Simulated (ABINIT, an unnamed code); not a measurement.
# RbCaH3 (Pm-3m): G0W0 on several meshes in ABINIT, part 2 of 2

Wanted: mesh dependence of G0W0 for RbCaH3 (Pm-3m).

ABINIT 10.8.3.22 (patched build); LDA and many-body steps on it, plane waves. Known limits of the many-body steps: not at the basis limit; no spin-orbit coupling; coarse k mesh.

So far. Step 4 (2×2×2): The gap on the mesh goes from 2.93 eV to 5.38 eV, a correction of +2.45 eV. Step 5 (Empty states on the mesh, 4×4×4 mesh, 79 bands): On this mesh the gap is 2.932 eV.

### Step 7. 4×4×4

This step: G0W0 on LDA, plane waves, norm-conserving pseudopotentials.

Contents of run.abi:

```
acell 3*1.0 Angstrom
rprim 
  4.547000000000 0.000000000000 0.000000000000
  0.000000000000 4.547000000000 0.000000000000
  0.000000000000 0.000000000000 4.547000000000
ntypat 3
znucl 37 20 1
natom 5
typat 1 2 3 3 3
xred 
  0.000000000000 0.000000000000 0.000000000000
  0.500000000000 0.500000000000 0.500000000000
  0.000000000000 0.500000000000 0.500000000000
  0.500000000000 0.000000000000 0.500000000000
  0.500000000000 0.500000000000 0.000000000000
pp_dirpath "pseudos"
pseudos "Rb.upf, Ca.upf, H.upf"
ecut 31
ngkpt 4 4 4
nshiftk 1
shiftk 0 0 0
kptopt 1
chksymbreak 0
istwfk *1
occopt 1
irdwfk 1
optdriver 4
nband 73
gwcalctyp 0
ecutsigx 31
symsigma 1
nkptgw 2
kptgw 
  0.5000000000 0.5000000000 0.0000000000
  0.0000000000 0.0000000000 0.0000000000
bdgw 
  10 14
  10 14
ecuteps 4.2
irdscr 1
ppmodel 1
indata_prefix "in"
outdata_prefix "out"
tmpdata_prefix "tmp"
```

On the command line:

```
> abinit run.abi > log
```

Numbers of over 12 decimals in the logs are rounded to 6 here.

The program printed:

```text
.Version 10.8.3.22 of ABINIT. v10.8.2 released Aug 2026.

 Symmetries : space group Pm -3 m (#221); Bravais cP (primitive cubic)
[... echo of the input left out ...]
== DATASET  1 ==================================================================
-   mpi_nproc: 1, omp_nthreads: -1 (-1 if OMP is not activated)

--- !DatasetInfo
iteration_state: {dtset: 1, }
dimensions: {natom: 5, nkpt: 10, mband: 73, nsppol: 1, nspinor: 1, nspden: 1, mpw: 5248, }
cutoff_energies: {ecut:  31.0, pawecutdg:  -1.0, }
electrons: {nelect:   2.20000000E+01, charge:   0.00000000E+00, occopt:   1.00000000E+00, tsmear:   1.00000000E-02, }

 SIGMA: Calculation of the GW corrections

 Based on a program developped by R.W. Godby, V. Olevano, G. Onida, and L. Reining.
 Incorporated in ABINIT by V. Olevano, G.-M. Rignanese, and M. Torrent.
.Using double precision arithmetic ; gwpc =  8

[... cell and pseudopotentials left out ...]
--------------------------------------------------------------------------------

 ==== K-mesh for the wavefunctions ====
 Number of points in the irreducible wedge :    10
[... list of points left out ...]
 Together with 48 symmetry operations and time-reversal symmetry
 yields    64 points in the full Brillouin Zone.

 ==== Q-mesh for screening function ====
 Number of points in the irreducible wedge :    10
[... list of points left out ...]
 Together with 48 symmetry operations and time-reversal symmetry
 yields    64 points in the full Brillouin Zone.

 vcoul_init : cutoff-mode = AUXILIARY_FUNCTION
 q-points for optical limit:   1
     1)      0.000010    0.000020    0.000030
 setmesh: FFT mesh size selected  =    45x   45x   45
          total number of points  =        91125

 Number of electrons calculated from density =   22.0000; Expected =   22.0000
[...]
number of omega for Sigma on real axis              0
 max omega for Sigma on real axis  [eV]           0.00
 zcut for avoiding poles [eV]                     0.10

 EPSILON^-1 parameters (SCR file):
 dimension of the eps^-1 matrix on file            251
 dimension of the eps^-1 matrix used               251
 number of plane-waves for wavefunctions          5185
 number of bands                                    73
 number of q-points in IBZ                          10
 number of frequencies                               2
 number of real frequencies                          1
 number of imag frequencies                          1

 matrix elements of self-energy operator (all in [eV])

 Perturbative Calculation

--- !SelfEnergy_ee
iteration_state: {dtset: 1, }
kpoint     : [   0.500,    0.500,    0.000, ]
spin       : 1
KS_gap     :    2.932
QP_gap     :    5.602
Delta_QP_KS:    2.670
data: !SigmaeeData |
     Band     E0 <VxcDFT>   SigX SigC(E0)      Z dSigC/dE  Sig(E)    E-E0       E
       10  -0.178 -10.549 -14.170   1.954   0.781  -0.281 -11.851  -1.302  -1.479
       11  -0.178 -10.549 -14.170   1.954   0.781  -0.281 -11.851  -1.302  -1.479
       12   2.754  -8.602  -3.865  -3.085   0.828  -0.207  -7.234   1.369   4.123
[...]
--- !SelfEnergy_ee
iteration_state: {dtset: 1, }
kpoint     : [   0.000,    0.000,    0.000, ]
spin       : 1
KS_gap     :    6.262
QP_gap     :    9.838
Delta_QP_KS:    3.576
data: !SigmaeeData |
     Band     E0 <VxcDFT>   SigX SigC(E0)      Z dSigC/dE  Sig(E)    E-E0       E
[...]
13   5.719 -13.164  -5.944  -4.061   0.786  -0.273 -10.681   2.482   8.201
       14   5.719 -13.164  -5.944  -4.061   0.786  -0.273 -10.681   2.482   8.201

== END DATASET(S) ==============================================================
================================================================================

 -outvars: echo values of variables after computation  --------
           etotal      0.0000000000E+00
            nband          73
             nkpt          10
          spgroup         221
 [... the other variables as echoed above ...]

 Calculation completed.
```

Hardware: 1 MPI rank of Arm Neoverse V2, shared host.

This step gave:

* G0W0 gap on the points computed: 5.602 eV
* starting gap on the mesh: 2.932 eV
* k of the valence top: 0.5, 0.5, 0
* k of the conduction bottom: 0.5, 0.5, 0
* Z at the valence top: 0.781
* Z at the conduction bottom: 0.828
* least direct G0W0 gap on the computed points: 5.602 eV

Against G0W0 in ABINIT (2×2×2 mesh, 73 bands, screening to 114.3 eV, Godby-Needs plasmon pole), the gap moves by +0.219 eV.

### Step 8. The runs together

```
  run   mesh  bands  screening cutoff (eV)  DFT gap (eV)  gap on the mesh (eV)  direct (eV)  ε∞ used
2×2×2  2×2×2     73                  114.3         2.932                 5.383        5.383     3.80
4×4×4  4×4×4     73                  114.3         2.932                 5.602        5.602     3.12
```

### Step 9. Summary of results

```json
{
  "2×2×2": "5.383 eV",
  "4×4×4": "5.602 eV",
  "known limits": "not at the basis limit; no spin-orbit coupling; coarse k mesh"
}
```

4×4×4: +0.219 eV against 2×2×2. Bands and cutoff are finite, so the gap is not at the basis limit. The miss can reach some tenths of an eV and take either sign; the mesh is an error of its own. In the G0W0 runs levels were corrected at 2 k points alone, so a gap called «on the mesh» is the least over those, and an edge elsewhere would be missed. The 2×2×2 mesh is coarse for this cell, which bears on the long-range parts of exchange and screening. This is the ideal cubic cell; many perovskites, halides above all, are cubic only on average, and local tilts or off-centring can widen the gap. The many-body steps are scalar-relativistic: spin-orbit coupling is not in them.

[Paths, hosts, dates, memory and timing lines, banners, echoed tables and standing remarks are left out of the program output.]

[Logs are printed without paths, hosts, clocks, repeated set-up lines and the standing remarks that a program may print on its own settings, such as how far it seeks lower states.]

[Runs of the session that timed out or met a known fault of the program may be left out.]

[Hosts, paths, dates, database ids (printed as entryN), source tags and the programs' standing remarks are cut or masked in the printed files.]

[G0W0 gaps are taken among the corrected bands and points alone; a level outside them can change the order at an edge.]

[Where the unnamed code stands beside ABINIT at settings called matched, ABINIT's density can come from a denser mesh and the files from another edition; pairs whose starting gaps differed by over 0.03 eV were left out, so agreement reads better than it is.]
